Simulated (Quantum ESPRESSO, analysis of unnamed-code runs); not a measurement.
## CaC2 (C2/m):H_i (+1), modes by finite differences (Quantum ESPRESSO)

Aim: the highest vibrational modes at H_i in CaC2 (C2/m), charge +1, from forces under small displacements. Model: a cell of 48 host atoms with 1 H put in.

Program: Quantum ESPRESSO 7.5. Level of theory: Quantum ESPRESSO plane-wave DFT, PBEsol, GBRV 1.5 PBEsol potentials; relaxation and finite-displacement force constants of a defect supercell. Results are calculated unless marked as measured.

### 1. Starting point

The cell holds 49 atoms: 16 Ca, 32 C and 1 H. Its edges and angles: a = 12.176 Å, b = 9.384 Å, c = 12.176 Å, α = 99.2°, β = 143.9°, γ = 95.2°. It derives from CaC2. Nearest the centre at fractional (0.420, 0.736, 0.316): H49 at 0.03 Å, C44 at 1.07 Å, Ca4 at 1.48 Å, C38 at 2.33 Å, C18 at 2.70 Å, C22 at 2.70 Å, Ca6 at 2.92 Å, Ca2 at 2.96 Å. The cell carries charge +1.

The host's cell was relaxed beforehand at this level; the supercell's shortest repeat is 7.6 Å, and it is sampled at the zone centre.

### 2. Relaxation

Harmonic modes want a structure without forces; the start is slightly displaced and has no symmetry.

pw.in

```
&CONTROL
  calculation = 'relax'
  prefix = 'pwscf'
  outdir = './tmp'
  pseudo_dir = './pseudo'
  tprnfor = .true.
  disk_io = 'low'
  nstep = 90
  forc_conv_thr = 0.00047
  etot_conv_thr = 0.0001
/
&SYSTEM
  ibrav = 0
  nat = 49
  ntyp = 3
  ecutwfc = 45
  ecutrho = 360
  nbnd = 152
  occupations = 'smearing'
  smearing = 'fd'
  degauss = 0.00073499
  tot_charge = 1
  nosym = .true.
/
&ELECTRONS
  conv_thr = 5d-08
  electron_maxstep = 100
  mixing_beta = 0.5
/
&IONS
  ion_dynamics = 'bfgs'
/
ATOMIC_SPECIES
Ca    40.0780 ca_pbesol_v1.uspp.F.UPF
C     12.0110 c_pbesol_v1.2.uspp.F.UPF
H      1.0080 h_pbesol_v1.4.uspp.F.UPF
CELL_PARAMETERS angstrom
  -9.2026287999    3.7751227281    7.0216218438
   4.9366657024   -3.7751227281    7.0309342278
   9.2026287999    3.7751227281   -7.0216218438
ATOMIC_POSITIONS crystal
Ca     0.1269990399    0.0260090368    0.4001970268
Ca     0.1247371307    0.5240669830    0.8975232723
Ca     0.3788353517    0.2757685427    0.9022583766
Ca     0.3780525613    0.7762266721    0.4001204398
Ca     0.6248182442    0.0264596621    0.8979443142
Ca     0.6235386899    0.5264898387    0.3976100727
Ca     0.8721719976    0.2718148175    0.3945189956
Ca     0.8744697250    0.7765162162    0.8970104438
Ca     0.1202445216    0.2202813153    0.0992940457
Ca     0.1233268585    0.7231978524    0.5996782810
Ca     0.3713095562    0.4706302019    0.5974223500
Ca     0.3745483501    0.9716322790    0.1012992830
Ca     0.6244361206    0.2227662295    0.6018441265
Ca     0.6235895170    0.7235816420    0.1004310410
Ca     0.8749041875    0.4742005989    0.0995989454
Ca     0.8751377024    0.9721373332    0.6004142854
C      0.0375419356    0.0733776143    0.5437840953
C      0.0335181181    0.5725285568    0.0393065200
C      0.2840396628    0.3227061120    0.0413799117
C      0.2848901445    0.8227672466    0.5435929001
C      0.5319690171    0.0733907378    0.0395808233
C      0.5313943463    0.5714676874    0.5377715553
C      0.7836158770    0.3221126325    0.5430471587
C      0.7819132155    0.8193884709    0.0400456490
C      0.2183947564    0.1782566797    0.9594753653
C      0.2162023098    0.6772200969    0.4597176436
C      0.4698163787    0.4261415744    0.4623787581
C      0.4678180249    0.9265117190    0.9600946648
C      0.7150207497    0.1767762627    0.4573289000
C      0.7202602413    0.6774384711    0.9618116995
C      0.9682113849    0.4265036449    0.9609479923
C      0.9678573369    0.9289270234    0.4610482320
C      0.0284502550    0.2511902970    0.2241175339
C      0.0279983861    0.7514962961    0.7222881074
C      0.2831341662    0.0039222984    0.2297074050
C      0.2804969272    0.5049273726    0.7252465935
C      0.5299029451    0.2556927102    0.7249715254
C      0.5274238046    0.7553449172    0.2238139250
C      0.7777446099    0.0053022049    0.7233677261
C      0.7816997654    0.5042621987    0.2264248244
C      0.2191368987    0.4950260539    0.7735407745
C      0.2185786066    0.9934826923    0.2704085731
C      0.4702577300    0.2404143037    0.7735204716
C      0.4695888061    0.7469804469    0.2740321591
C      0.7187175276    0.4969702792    0.2721463212
C      0.7200136602    0.9962437913    0.7759686631
C      0.9696729405    0.2464528640    0.2729052720
C      0.9694898029    0.7434186785    0.7737254766
H      0.4185225503    0.7371517032    0.3135522644
K_POINTS gamma
```

Launch:

```
OMP_NUM_THREADS=1 mpirun -n 4 pw.x -in pw.in > pw.out
```

The log of the run:

```text
[shortened: banners, details of potentials and solvers, and blank lines are left out]
     gamma-point specific algorithms are used
     one sub-group per band group will be used
     scalapack distributed-memory algorithm (size of sub-group:  2*  2 procs)
     bravais-lattice index     =            0
     lattice parameter (alat)  =      23.0084  a.u.
     unit-cell volume          =    5062.8792 (a.u.)^3
     number of atoms/cell      =           49
     number of atomic types    =            3
     number of electrons       =       288.00
     number of Kohn-Sham states=          152
     kinetic-energy cutoff     =      45.0000  Ry
     charge density cutoff     =     360.0000  Ry
     scf convergence threshold =      5.0E-08
     mixing beta               =       0.5000
     number of iterations used =            8  plain     mixing
     energy convergence thresh.=      1.0E-04
     force convergence thresh. =      4.7E-04
     Exchange-correlation= SLA  PW   PSX  PSC
                           (   1   4  10   8   0   0   0)
     nstep                     =           90
     crystal axes: (cart. coord. in units of alat)
               a(1) = (  -0.755831   0.310059   0.576700 )
               a(2) = (   0.405459  -0.310059   0.577465 )
               a(3) = (   0.755831   0.310059  -0.576700 )
     PseudoPot. # 1 for Ca read from file:
     ca_pbesol_v1.uspp.F.UPF
     Pseudo is Ultrasoft + core correction, Zval = 10.0
[...]
PseudoPot. # 2 for C  read from file:
     c_pbesol_v1.2.uspp.F.UPF
     Pseudo is Ultrasoft + core correction, Zval =  4.0
     PseudoPot. # 3 for H  read from file:
     h_pbesol_v1.4.uspp.F.UPF
     Pseudo is Ultrasoft, Zval =  1.0
     atomic species   valence    mass     pseudopotential
     Ca               10.00    40.07800     Ca( 1.00)
     C                 4.00    12.01100     C ( 1.00)
     H                 1.00     1.00800     H ( 1.00)
     No symmetry found
     site n.     atom                  positions (alat units)
         1        Ca     tau(   1) = (   0.2170371   0.1553974  -0.1425341  )
         2        Ca     tau(   2) = (   0.7965831   0.1544692  -0.1430356  )
         3        Ca     tau(   3) = (   0.5074320   0.3117098  -0.1426115  )
         4        Ca     tau(   4) = (   0.3314073   0.0006035   0.4355173  )
[...]
number of k points=     1  Fermi-Dirac smearing, width (Ry)=  0.0007
                       cart. coord. in units 2pi/alat
        k(    1) = (   0.0000000   0.0000000   0.0000000), wk =   2.0000000
     Dense  grid:   292023 G-vectors     FFT dimensions: ( 144, 108, 144)
     Smooth grid:   103267 G-vectors     FFT dimensions: ( 100,  75, 100)
     starting charge     288.9159, renormalised to     288.0000
     Self-consistent Calculation
     iteration #  1     ecut=    45.00 Ry     beta= 0.50
     total energy              =   -1564.30751214 Ry
     estimated scf accuracy    <       7.79568658 Ry
     iteration #  2     ecut=    45.00 Ry     beta= 0.50
     total energy              =   -1565.79522465 Ry
     estimated scf accuracy    <       0.30608367 Ry
     iteration #  3     ecut=    45.00 Ry     beta= 0.50
     total energy              =   -1565.82283038 Ry
     estimated scf accuracy    <       0.10545727 Ry
[...]
estimated scf accuracy    <       0.00000411 Ry
     iteration # 10     ecut=    45.00 Ry     beta= 0.50
     total energy              =   -1565.84359282 Ry
     estimated scf accuracy    <       0.00000472 Ry
[... 763 further cycles ...]
     iteration #  7     ecut=    45.00 Ry     beta= 0.50
     total energy              =   -1566.01328591 Ry
     estimated scf accuracy    <          2.5E-09 Ry
     iteration #  8     ecut=    45.00 Ry     beta= 0.50
     End of self-consistent calculation
          k = 0.0000 0.0000 0.0000 ( 12900 PWs)   bands (ev):
   -33.7263 -33.5932 -33.5453 -33.5408 -33.5368 -33.5133 -33.4899 -33.4882
   -33.4380 -33.3792 -33.3658 -33.3582 -33.3454 -33.3408 -33.3225 -33.3080
   -14.9914 -14.8907 -14.8682 -14.8607 -14.7919 -14.7569 -14.7524 -14.7321
   -14.7216 -14.7087 -14.7016 -14.6845 -14.6801 -14.6716 -14.6568 -14.6548
[...]
the Fermi energy is     5.8272 ev
!    total energy              =   -1566.01328591 Ry
     estimated scf accuracy    <          2.5E-10 Ry
     smearing contrib. (-TS)   =       0.00000000 Ry
     internal energy E=F+TS    =   -1566.01328591 Ry
     The total energy is F=E-TS. E is the sum of the following terms:
     one-electron contribution =    -483.50249637 Ry
     hartree contribution      =     335.36942904 Ry
     xc contribution           =    -300.69881608 Ry
     ewald contribution        =   -1117.18140250 Ry
     convergence has been achieved in   8 iterations
     Forces acting on atoms (cartesian axes, Ry/au):
     atom    1 type  1   force =    -0.00007730    0.00011288    0.00013986
     atom    2 type  1   force =     0.00007028    0.00017632    0.00008482
     atom    3 type  1   force =    -0.00004405   -0.00003599    0.00024536
     atom    4 type  1   force =     0.00021385   -0.00029671    0.00025591
[...]
Total force =     0.002555     Total SCF correction =     0.000040
     Energy error            =      1.1E-05 Ry
     Gradient error          =      6.5E-04 Ry/Bohr
     number of scf cycles    =  84
     number of bfgs steps    =  82
     energy             old  =   -1566.0132744652 Ry
     energy             new  =   -1566.0132859059 Ry
     CASE: energy            _new < energy            _old
     new trust radius        =       0.0032870537 bohr
     new conv_thr            =       0.0000000005 Ry
ATOMIC_POSITIONS (crystal)
Ca               0.1320452904        0.0309279778        0.4070710625
Ca               0.0970644181        0.5035957203        0.8630386463
Ca               0.3796299682        0.2769347983        0.9003751235
Ca               0.3893496157        0.7950492309        0.4363213702
[...]
Self-consistent Calculation
     iteration #  1     ecut=    45.00 Ry     beta= 0.50
     total energy              =   -1566.01328812 Ry
     estimated scf accuracy    <       0.00002120 Ry
     iteration #  2     ecut=    45.00 Ry     beta= 0.50
     total energy              =   -1566.01329022 Ry
     estimated scf accuracy    <       0.00001064 Ry
     iteration #  3     ecut=    45.00 Ry     beta= 0.50
     total energy              =   -1566.01329214 Ry
     estimated scf accuracy    <       0.00000142 Ry
[...]
estimated scf accuracy    <       0.00000003 Ry
     iteration #  6     ecut=    45.00 Ry     beta= 0.50
     total energy              =   -1566.01329230 Ry
     estimated scf accuracy    <          9.6E-09 Ry
     iteration #  7     ecut=    45.00 Ry     beta= 0.50
     total energy              =   -1566.01329230 Ry
     estimated scf accuracy    <          1.3E-09 Ry
     iteration #  8     ecut=    45.00 Ry     beta= 0.50
     End of self-consistent calculation
          k = 0.0000 0.0000 0.0000 ( 12900 PWs)   bands (ev):
   -33.7274 -33.5937 -33.5450 -33.5398 -33.5379 -33.5142 -33.4908 -33.4885
   -33.4373 -33.3784 -33.3665 -33.3575 -33.3446 -33.3405 -33.3225 -33.3087
   -14.9924 -14.8916 -14.8688 -14.8615 -14.7925 -14.7573 -14.7527 -14.7326
   -14.7215 -14.7092 -14.7018 -14.6842 -14.6805 -14.6720 -14.6565 -14.6551
[...]
the Fermi energy is     5.8270 ev
!    total energy              =   -1566.01329230 Ry
     estimated scf accuracy    <          2.3E-10 Ry
     smearing contrib. (-TS)   =       0.00000000 Ry
     internal energy E=F+TS    =   -1566.01329230 Ry
     The total energy is F=E-TS. E is the sum of the following terms:
     one-electron contribution =    -483.50313242 Ry
     hartree contribution      =     335.36897184 Ry
     xc contribution           =    -300.69891101 Ry
     ewald contribution        =   -1117.18022071 Ry
     convergence has been achieved in   8 iterations
     Forces acting on atoms (cartesian axes, Ry/au):
     atom    1 type  1   force =     0.00000120    0.00017577    0.00011708
     atom    2 type  1   force =     0.00003154    0.00021549   -0.00000712
     atom    3 type  1   force =    -0.00008933   -0.00000521    0.00015557
     atom    4 type  1   force =     0.00022882   -0.00033918    0.00009286
[...]
Total force =     0.001722     Total SCF correction =     0.000038
     Energy error            =      6.4E-06 Ry
     Gradient error          =      3.7E-04 Ry/Bohr
     bfgs converged in  85 scf cycles and  83 bfgs steps
     (criteria: energy <  1.0E-04 Ry, force <  4.7E-04 Ry/Bohr)
     End of BFGS Geometry Optimization
     Final energy             =   -1566.0132923043 Ry
Begin final coordinates
ATOMIC_POSITIONS (crystal)
Ca               0.1320452904        0.0309279778        0.4070710625
Ca               0.0970644181        0.5035957203        0.8630386463
Ca               0.3796299682        0.2769347983        0.9003751235
Ca               0.3893496157        0.7950492309        0.4363213702
[...]
End final coordinates
   JOB DONE.
```

Run time: 44 min. Hardware: 4 MPI ranks of Arm Neoverse V1, shared host; peak memory 1.6 GiB.

Relaxation path (22 of 85):

```
step  energy less that of the first step (eV)
   0                                   0.0000
   4                                  -1.7242
   8                                  -2.0070
  12                                  -2.1162
  16                                  -2.1714
  20                                  -2.2045
  24                                  -2.2332
  28                                  -2.2552
  32                                  -2.2642
  36                                  -2.2667
  40                                  -2.2679
  44                                  -2.2694
  48                                  -2.2710
  52                                  -2.2739
  56                                  -2.2807
  60                                  -2.2875
  64                                  -2.2945
  68                                  -2.3003
  72                                  -2.3047
  76                                  -2.3072
  80                                  -2.3083
  84                                  -2.3089
```

The atoms that moved most (Å):

```
atom      dx      dy      dz  length
 H49  -0.348  -0.735  -0.249   0.851
 Ca4   0.322   0.108  -0.043   0.342
 C44  -0.091  -0.234  -0.108   0.274
 Ca2  -0.164  -0.157  -0.096   0.247
 C18   0.009   0.199   0.091   0.219
 C23  -0.093  -0.131  -0.048   0.168
 C31   0.016  -0.021   0.104   0.107
 C29  -0.053   0.028  -0.078   0.099
```

From the first step to the last the energy fell by 2.309 eV, and the largest move was 0.85 Å (H49).

### 3. Displaced atoms

Forces at +u and −u give one row of force constants by a central difference; the threshold is tighter, since small differences of forces are read.

4 atoms, the light atom and those nearest to it (Ca4, C18, C44 and H49) are moved by ±0.015 Å along x, y and z, one at a time: 24 runs. The first:

pw.in

```
&CONTROL
  calculation = 'scf'
  prefix = 'pwscf'
  outdir = './tmp'
  pseudo_dir = './pseudo'
  tprnfor = .true.
  disk_io = 'low'
/
&SYSTEM
  ibrav = 0
  nat = 49
  ntyp = 3
  ecutwfc = 45
  ecutrho = 360
  nbnd = 152
  occupations = 'smearing'
  smearing = 'fd'
  degauss = 0.00073499
  tot_charge = 1
  nosym = .true.
/
&ELECTRONS
  conv_thr = 1d-09
  electron_maxstep = 100
  mixing_beta = 0.5
  startingpot = 'file'
  startingwfc = 'file'
/
ATOMIC_SPECIES
Ca    40.0780 ca_pbesol_v1.uspp.F.UPF
C     12.0110 c_pbesol_v1.2.uspp.F.UPF
H      1.0080 h_pbesol_v1.4.uspp.F.UPF
CELL_PARAMETERS angstrom
  -9.2026287999    3.7751227281    7.0216218438
   4.9366657024   -3.7751227281    7.0309342278
   9.2026287999    3.7751227281   -7.0216218438
ATOMIC_POSITIONS crystal
Ca     0.1320452904    0.0309279778    0.4070710625
Ca     0.0970644181    0.5035957203    0.8630386463
[... 1 atom line left out ...]
Ca     0.3893489128    0.7961091892    0.4373820314
[... 13 atom lines left out ...]
C      0.0662767699    0.5815358349    0.0681599327
[... 3 atom lines left out ...]
C      0.5316057589    0.5803284908    0.5364773389
[... 15 atom lines left out ...]
C      0.5310210518    0.7527501268    0.2314240034
[... 5 atom lines left out ...]
C      0.4308806279    0.7305711397    0.2342491077
[... 4 atom lines left out ...]
H      0.3034250518    0.6895307526    0.1862390369
K_POINTS gamma
```

The log of the run:

```text
[shortened: banners, details of potentials and solvers, and blank lines are left out]
[banner, memory and clock lines left out]
     gamma-point specific algorithms are used
     one sub-group per band group will be used
     bravais-lattice index     =            0
     lattice parameter (alat)  =      23.0084  a.u.
     unit-cell volume          =    5062.8792 (a.u.)^3
     number of atoms/cell      =           49
     number of atomic types    =            3
     number of electrons       =       288.00
     number of Kohn-Sham states=          152
     kinetic-energy cutoff     =      45.0000  Ry
     charge density cutoff     =     360.0000  Ry
     scf convergence threshold =      1.0E-09
     mixing beta               =       0.5000
     number of iterations used =            8  plain     mixing
     Exchange-correlation= SLA  PW   PSX  PSC
                           (   1   4  10   8   0   0   0)
     crystal axes: (cart. coord. in units of alat)
[...]
The initial density is read from file :
     ./tmp/pwscf.save/charge-density
     Self-consistent Calculation
     iteration #  1     ecut=    45.00 Ry     beta= 0.50
     total energy              =   -1565.99783433 Ry
     estimated scf accuracy    <       0.05361718 Ry
     iteration #  2     ecut=    45.00 Ry     beta= 0.50
[...]
total energy              =   -1566.01323862 Ry
     estimated scf accuracy    <          9.0E-09 Ry
     iteration # 12     ecut=    45.00 Ry     beta= 0.50
[...]
k = 0.0000 0.0000 0.0000 ( 12900 PWs)   bands (ev):
   -33.7215 -33.5900 -33.5434 -33.5379 -33.5342 -33.5126 -33.4897 -33.4879
[...]
the Fermi energy is     5.8311 ev
!    total energy              =   -1566.01323862 Ry
     estimated scf accuracy    <          8.3E-10 Ry
[...]
convergence has been achieved in  12 iterations
     Forces acting on atoms (cartesian axes, Ry/au):
     atom    1 type  1   force =     0.00033681   -0.00008966    0.00017040
[...]
Total force =     0.005022     Total SCF correction =     0.000079
```

Wall time 37 s (4 MPI ranks); peak memory 1.6 GiB.

Force on H49 when it is itself moved (eV/Å):

```
move       Fx       Fy       Fz
  −x   0.1600  -0.0545  -0.1425
  +x  -0.1469   0.0430   0.1183
  −y  -0.0394   0.0933   0.0953
  +y   0.0581  -0.0990  -0.1190
  −z  -0.1161   0.0971   0.1932
  +z   0.1450  -0.1174  -0.2259
```

The 24 runs took 13 min together.

### 4. The modes

The force constants among the moved atoms are symmetrised, corrected on the diagonal by the sum over all atoms, weighted by the masses and diagonalised.

Frequencies (cm⁻¹): 160, 193, 202, 204, 254, 267, 313, 679, 1162, 1310, 1346, 2729.

The highest, neighbours within 1.3 cm⁻¹ together:

```
mode (cm⁻¹)  modes  mostly on  share
       2729      1        H49   0.85
       1346      1        C18   1.00
       1310      1        C44   0.74
       1162      1        H49   0.85
        679      1        H49   0.79
        313      1  2 C atoms   0.91
        267      1        C18   0.76
        254      1  2 C atoms   0.87
```

With one mass changed (modes that lie mostly on that atom and can be followed):

```
atom  new mass (u)  mode (cm⁻¹)  with the new mass (cm⁻¹)  old over new
 H49         2.014         2729                      2107         1.295
 H49         2.014         1162                       849         1.368
 H49         2.014          679                       531         1.278
```

### 5. Summary of results

* atoms displaced: 4
* highest modes: 2729, 1346, 1310, 1162 cm⁻¹
* highest mode lies on: H49, share 0.85

The highest mode lies at 2729 cm⁻¹, with a share of 0.85 on H49. In the relaxed cell the nearest neighbours of H49 are C44 at 1.12 Å, C18 at 1.93 Å and Ca4 at 2.25 Å. A mass of 2.01 u on H49 moves the 2729 cm⁻¹ mode to 2107 cm⁻¹, a ratio of 1.295 against 1.414 for the atom alone on a fixed wall. The host's spectrum isn't part of this session; modes inside it are discrete here only because the other atoms are held. The runs told in this session's steps took 57 min of wall time together, on 4 MPI ranks. Limits: harmonic modes at zero temperature, one cell at the zone centre, and PBEsol's own bond lengths, which move frequencies by a few per cent; hydrogen in a bridge or a short hydrogen bond is strongly anharmonic, and modes on the outer displaced atoms depend on the cut.

[Logs are printed without paths, hosts, clocks, repeated set-up lines and the standing remarks that a program may print on its own settings, such as how far it seeks lower states.]

[Hosts, paths, dates, database ids (printed as entryN), source tags and the programs' standing remarks are cut or masked in the printed files.]
